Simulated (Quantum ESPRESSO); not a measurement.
# SrO (Fm-3m): phonons by level of theory

Wanted: the same phonon run on SrO (Fm-3m) at several levels.

Calculated with Quantum ESPRESSO 7.5; DFT LDA, scalar-relativistic, plane waves, PseudoDojo norm-conserving pseudopotentials.

The database entry behind the starting cell differs from later determinations by our own check (about 0.5 % short), so it need not match the best structure at ambient conditions.

## 1. The starting structure

Symmetry: Fm-3m, No. 225, cubic system. Conventional cell: a = 5.133 Å, b = 5.133 Å, c = 5.133 Å, α = 90.00°, β = 90.00°, γ = 90.00°. Sr has 6 O at 2.57 Å nearest. O has 6 Sr at 2.57 Å nearest. Farther neighbours and most contacts between anions are not listed.

As a file:

```cif
data_structure
_symmetry_space_group_name_H-M 'P 1'
_symmetry_Int_Tables_number 1
_cell_length_a 3.6293
_cell_length_b 3.6293
_cell_length_c 3.6293
_cell_angle_alpha 60.000
_cell_angle_beta 60.000
_cell_angle_gamma 60.000
_cell_volume 33.80
loop_
_atom_site_label
_atom_site_type_symbol
_atom_site_fract_x
_atom_site_fract_y
_atom_site_fract_z
_atom_site_occupancy
Sr1 Sr 0.50000 0.50000 0.50000 1
O2 O 0.00000 0.00000 0.00000 1
```

## 2. A probe with smearing

Before anything dear is run, a loose run with smearing shows whether this is a metal and how far the cell is from rest.

The input, probe.in:

```
&control
   calculation = 'scf'
   prefix = 'x'
   outdir = './tmp'
   pseudo_dir = './pseudo'
   tprnfor = .true.
   tstress = .true.
   verbosity = 'high'
/
&system
   ibrav = 0
   nat = 2
   ntyp = 2
   ecutwfc = 84.0
   occupations = 'smearing'
   smearing = 'gaussian'
   degauss = 0.01
/
&electrons
   conv_thr = 1.0d-07
   mixing_beta = 0.7
   electron_maxstep = 100
/
ATOMIC_SPECIES
 Sr     87.6200  Sr.upf
 O      15.9990  O.upf
CELL_PARAMETERS angstrom
     0.000000000    2.566300000    2.566300000
     2.566300000    0.000000000    2.566300000
     2.566300000    2.566300000    0.000000000
ATOMIC_POSITIONS crystal
 Sr     0.500000000   0.500000000   0.500000000
 O      0.000000000   0.000000000   0.000000000
K_POINTS automatic
 6 6 6 0 0 0
```

Started as:

```
> OMP_NUM_THREADS=1 mpirun -n 4 pw.x -nk 4 -in probe.in > probe.out
```

Output:

```text
[banners, grids, parts of the stress and lines that vanish by symmetry left out]
Program PWSCF v.7.5
     Message from routine setup:
     using ibrav=0 with symmetry is DISCOURAGED, use correct ibrav instead
[...]
kinetic-energy cutoff     =      84.0000  Ry
     charge density cutoff     =     336.0000  Ry
     scf convergence threshold =      1.0E-07
[...]
Exchange-correlation= SLA  PW   NOGX NOGC
                           (   1   4   0   0   0   0   0)
[...]
48 Sym. Ops., with inversion, found
[...]
(     0          1          0      )
                  (     0          0          1      )
[...]
( -0.0000000  1.0000000  0.0000000 )
                  ( -0.0000000  0.0000000  1.0000000 )
[...]
(     1          0         -1      )
                  (     0          0         -1      )
[...]
(  0.0000000 -1.0000000 -0.0000000 )
[...]
(    -1          1          0      )
                  (     0          1         -1      )
[...]
( -1.0000000  0.0000000 -0.0000000 )
                  ( -0.0000000  1.0000000 -0.0000000 )
[...]
number of k points=    16  Gaussian smearing, width (Ry)=  0.0100
[...]
End of self-consistent calculation
[...]
the Fermi energy is     8.6801 ev
!    total energy              =    -101.81951969 Ry
[...]
convergence has been achieved in   9 iterations
[...]
atom    1 type  1   force =    -0.00000000   -0.00000000    0.00000000
     atom    2 type  2   force =     0.00000000    0.00000000   -0.00000000
[...]
Total force =     0.000000     Total SCF correction =     0.000000
[...]
total   stress  (Ry/bohr**3)                   (kbar)     P=      -40.40
[...]
XML data file, charge density, pseudopotentials, collected wavefunctions

   JOB DONE.
```

The job ended after 13 s (4 MPI ranks of Intel Xeon at 2.70GHz, shared host; 20 s of CPU time).

This step gave:

```
volume per atom   : 16.90 Å³
pressure          : -4.04 GPa
gap on the k-mesh : 3.163 eV
```

A gap of 3.2 eV opens on this mesh, so the crystal is taken as an insulator; the start stands at -4.0 GPa.

## 3. Relaxation

The relaxation runs at a cutoff a fifth above that of the response, since stress converges more slowly with the basis than frequencies do. Forces and stress are brought to rest with tight thresholds.

The input, relax.in:

```
&control
   calculation = 'vc-relax'
   prefix = 'x'
   outdir = './tmp'
   pseudo_dir = './pseudo'
   tprnfor = .true.
   tstress = .true.
   forc_conv_thr = 2.0d-05
   etot_conv_thr = 1.0d-07
   nstep = 40
/
&system
   ibrav = 0
   nat = 2
   ntyp = 2
   ecutwfc = 101
   occupations = 'fixed'
   nbnd = 10
/
&electrons
   conv_thr = 1.0d-11
   mixing_beta = 0.7
   electron_maxstep = 100
/
&ions
/
&cell
   press_conv_thr = 0.2
/
ATOMIC_SPECIES
 Sr     87.6200  Sr.upf
 O      15.9990  O.upf
CELL_PARAMETERS angstrom
     0.000000000    2.566300000    2.566300000
     2.566300000    0.000000000    2.566300000
     2.566300000    2.566300000    0.000000000
ATOMIC_POSITIONS crystal
 Sr     0.500000000   0.500000000   0.500000000
 O      0.000000000   0.000000000   0.000000000
K_POINTS automatic
 6 6 6 0 0 0
```

Started as:

```
> OMP_NUM_THREADS=1 mpirun -n 4 pw.x -nk 4 -in relax.in > relax.out
```

Output:

```text
[banners, grids, parts of the stress and lines that vanish by symmetry left out]
[banner, memory and clock lines left out]
Program PWSCF v.7.5

[...]
kinetic-energy cutoff     =     101.0000  Ry
     charge density cutoff     =     404.0000  Ry
     scf convergence threshold =      1.0E-11
[...]
energy convergence thresh.=      1.0E-07
     force convergence thresh. =      2.0E-05
     press convergence thresh. =      2.0E-01
     Exchange-correlation= SLA  PW   NOGX NOGC
                           (   1   4   0   0   0   0   0)
[...]
48 Sym. Ops., with inversion, found
[...]
number of k points=    16
[...]
End of self-consistent calculation
[...]
highest occupied, lowest unoccupied level (ev):     7.6747   10.8375
!    total energy              =    -101.81954241 Ry
[...]
convergence has been achieved in  14 iterations
[...]
atom    1 type  1   force =    -0.00000000   -0.00000000    0.00000000
     atom    2 type  2   force =    -0.00000000    0.00000000    0.00000000
     Total force =     0.000000     Total SCF correction =     0.000000
[...]
total   stress  (Ry/bohr**3)                   (kbar)     P=      -40.11
[...]
number of bfgs steps    =   0
[...]
CELL_PARAMETERS (angstrom)
[...]
ATOMIC_POSITIONS (crystal)
Sr               0.5000000000        0.5000000000        0.5000000000
O                0.0000000000       -0.0000000000       -0.0000000000
[...]
New effective cutoffs (rho, wfc):  406.29  102.39
[...]
End of self-consistent calculation
[...]
highest occupied, lowest unoccupied level (ev):     7.9059   11.0542
!    total energy              =    -101.82051910 Ry
[...]
convergence has been achieved in   8 iterations
[...]
atom    1 type  1   force =    -0.00000000   -0.00000000   -0.00000000
     atom    2 type  2   force =     0.00000000    0.00000000    0.00000000
     Total force =     0.000000     Total SCF correction =     0.000000
[...]
total   stress  (Ry/bohr**3)                   (kbar)     P=      -21.56
[...]
number of bfgs steps    =   1
[...]
CELL_PARAMETERS (angstrom)
[...]
ATOMIC_POSITIONS (crystal)
Sr               0.5000000000        0.5000000000        0.5000000000
O                0.0000000000       -0.0000000000       -0.0000000000
[...]
New effective cutoffs (rho, wfc):  412.66  103.99
[...]
End of self-consistent calculation
[...]
highest occupied, lowest unoccupied level (ev):     8.1753   11.3048
!    total energy              =    -101.82087433 Ry
[...]
convergence has been achieved in  11 iterations
[...]
atom    1 type  1   force =     0.00000000    0.00000000    0.00000000
     atom    2 type  2   force =    -0.00000000    0.00000000    0.00000000
     Total force =     0.000000     Total SCF correction =     0.000000
[...]
total   stress  (Ry/bohr**3)                   (kbar)     P=        1.80
[...]
number of bfgs steps    =   2
[...]
CELL_PARAMETERS (angstrom)
[...]
ATOMIC_POSITIONS (crystal)
[...]
New effective cutoffs (rho, wfc):  412.17  103.87
[...]
End of self-consistent calculation
[...]
highest occupied, lowest unoccupied level (ev):     8.1545   11.2856
!    total energy              =    -101.82087660 Ry
[...]
convergence has been achieved in   6 iterations
[...]
atom    1 type  1   force =     0.00000000    0.00000000    0.00000000
     atom    2 type  2   force =    -0.00000000    0.00000000    0.00000000
     Total force =     0.000000     Total SCF correction =     0.000000
[...]
total   stress  (Ry/bohr**3)                   (kbar)     P=       -0.07
[...]
number of bfgs steps    =   3
[...]
small trust_radius: resetting bfgs history
[...]
CELL_PARAMETERS (angstrom)
[...]
ATOMIC_POSITIONS (crystal)
[...]
New effective cutoffs (rho, wfc):  412.18  103.87
[...]
End of self-consistent calculation
[...]
highest occupied, lowest unoccupied level (ev):     8.1549   11.2860
!    total energy              =    -101.82087660 Ry
[...]
convergence has been achieved in   4 iterations
[...]
atom    1 type  1   force =     0.00000000    0.00000000    0.00000000
     atom    2 type  2   force =     0.00000000    0.00000000    0.00000000
     Total force =     0.000000     Total SCF correction =     0.000000
[...]
total   stress  (Ry/bohr**3)                   (kbar)     P=       -0.03
[...]
bfgs converged in   5 scf cycles and   4 bfgs steps
[...]
End of BFGS Geometry Optimization
     Final enthalpy           =    -101.8208766036 Ry
     File ./tmp/x.bfgs deleted, as requested
[...]
CELL_PARAMETERS (angstrom)
[...]
ATOMIC_POSITIONS (crystal)
Sr               0.5000000000        0.5000000000        0.5000000000
O                0.0000000000       -0.0000000000       -0.0000000000
[...]
Final scf calculation at the relaxed structure.
[...]
kinetic-energy cutoff     =     101.0000  Ry
     charge density cutoff     =     404.0000  Ry
     scf convergence threshold =      1.0E-13
[...]
press convergence thresh. =      2.0E-01
     Exchange-correlation= SLA  PW   NOGX NOGC
                           (   1   4   0   0   0   0   0)
[...]
48 Sym. Ops., with inversion, found
[...]
number of k points=    16
[...]
End of self-consistent calculation
[...]
highest occupied, lowest unoccupied level (ev):     8.1549   11.2860
!    total energy              =    -101.82087477 Ry
[...]
convergence has been achieved in  16 iterations
[...]
atom    1 type  1   force =     0.00000000    0.00000000   -0.00000000
     atom    2 type  2   force =    -0.00000000   -0.00000000    0.00000000
     Total force =     0.000000     Total SCF correction =     0.000000
[...]
total   stress  (Ry/bohr**3)                   (kbar)     P=       -0.02
[...]
XML data file, charge density, pseudopotentials, collected wavefunctions
```

The job ended after 27 s (4 MPI ranks; 1.8 min of CPU time).

Step by step:

| step | energy less that of the first step (eV) | largest force (eV/Å) | pressure (GPa) | volume (Å³) |
| --- | --- | --- | --- | --- |
| 1 | 0.0000 | 0.0000 | -4.01 | 33.80 |
| 2 | -0.0133 | 0.0000 | -2.16 | 33.12 |
| 3 | -0.0181 | 0.0000 | 0.18 | 32.35 |
| 4 | -0.0182 | 0.0000 | -0.01 | 32.41 |
| 5 | -0.0182 | 0.0000 | 0.00 | 32.41 |
| 6 | -0.0181 | 0.0000 | 0.00 | 32.41 |

| conventional cell, symmetrised | before | after | change |
| --- | --- | --- | --- |
| a (Å) | 5.133 | 5.061 | -1.4 % |
| b (Å) | 5.133 | 5.061 | -1.4 % |
| c (Å) | 5.133 | 5.061 | -1.4 % |
| volume (Å³/atom) | 16.90 | 16.20 | -4.1 % |

The relaxed structure:

```cif
data_structure
_symmetry_space_group_name_H-M 'P 1'
_symmetry_Int_Tables_number 1
_cell_length_a 3.5787
_cell_length_b 3.5787
_cell_length_c 3.5787
_cell_angle_alpha 60.000
_cell_angle_beta 60.000
_cell_angle_gamma 60.000
_cell_volume 32.41
loop_
_atom_site_label
_atom_site_type_symbol
_atom_site_fract_x
_atom_site_fract_y
_atom_site_fract_z
_atom_site_occupancy
Sr1 Sr 0.50000 0.50000 0.50000 1
O2 O 0.00000 0.00000 0.00000 1
```

The last row of the table of steps is pw.x's closing run on a basis chosen anew for the final cell, so its energy can jump.

Read from the output:

```
volume per atom   : 16.20 Å³
pressure          : -0.002 GPa
gap on the k-mesh : 3.131 eV
```

The volume changes by -4.1 % from the cell with which this run began.

## 4. Self-consistent run for the response

Perturbation theory inherits every error of the wavefunctions, so the threshold is set near the limit of the arithmetic. With a gap, occupations are fixed, which also allows the response to an electric field.

The input, scf.in:

```
&control
   calculation = 'scf'
   prefix = 'x'
   outdir = './tmp'
   pseudo_dir = './pseudo'
   tprnfor = .true.
   tstress = .true.
/
&system
   ibrav = 0
   nat = 2
   ntyp = 2
   ecutwfc = 84.0
   occupations = 'fixed'
   nbnd = 10
/
&electrons
   conv_thr = 1.0d-12
   mixing_beta = 0.7
   electron_maxstep = 100
/
ATOMIC_SPECIES
 Sr     87.6200  Sr.upf
 O      15.9990  O.upf
CELL_PARAMETERS angstrom
     0.000000000    2.530523872    2.530523872
     2.530523872    0.000000000    2.530523872
     2.530523872    2.530523872    0.000000000
ATOMIC_POSITIONS crystal
 Sr     0.500000000   0.500000000   0.500000000
 O      0.000000000   0.000000000   0.000000000
K_POINTS automatic
 6 6 6 0 0 0
```

Started as:

```
> OMP_NUM_THREADS=1 mpirun -n 4 pw.x -nk 4 -in scf.in > scf.out
```

Output:

```text
[banners, grids, parts of the stress and lines that vanish by symmetry left out]
[banner, memory and clock lines left out]
Program PWSCF v.7.5

[...]
kinetic-energy cutoff     =      84.0000  Ry
     charge density cutoff     =     336.0000  Ry
     scf convergence threshold =      1.0E-12
[...]
Exchange-correlation= SLA  PW   NOGX NOGC
                           (   1   4   0   0   0   0   0)
[...]
48 Sym. Ops., with inversion, found
[...]
number of k points=    16
[...]
End of self-consistent calculation
[...]
highest occupied, lowest unoccupied level (ev):     8.1550   11.2860
!    total energy              =    -101.82085292 Ry
[...]
convergence has been achieved in  14 iterations
[...]
atom    1 type  1   force =    -0.00000000   -0.00000000    0.00000000
     atom    2 type  2   force =    -0.00000000   -0.00000000    0.00000000
     Total force =     0.000000     Total SCF correction =     0.000000
[...]
total   stress  (Ry/bohr**3)                   (kbar)     P=       -0.27
[...]
XML data file, charge density, pseudopotentials, collected wavefunctions
```

Wall time 6 s (4 MPI ranks); 23 s of CPU time.

Numbers from this step:

```
pressure : -0.02700 GPa
```

The cell stands at -0.027 GPa, close enough for phonons.

(Part 1 of 4 ends here.)

[Host names and launcher messages were left out of these logs when they were recorded.]

[Logs are printed without paths, hosts, clocks, repeated set-up lines and the standing remarks that a program may print on its own settings, such as how far it seeks lower states.]

[Hosts, paths, dates, database ids (printed as entryN), source tags and the programs' standing remarks are cut or masked in the printed files.]
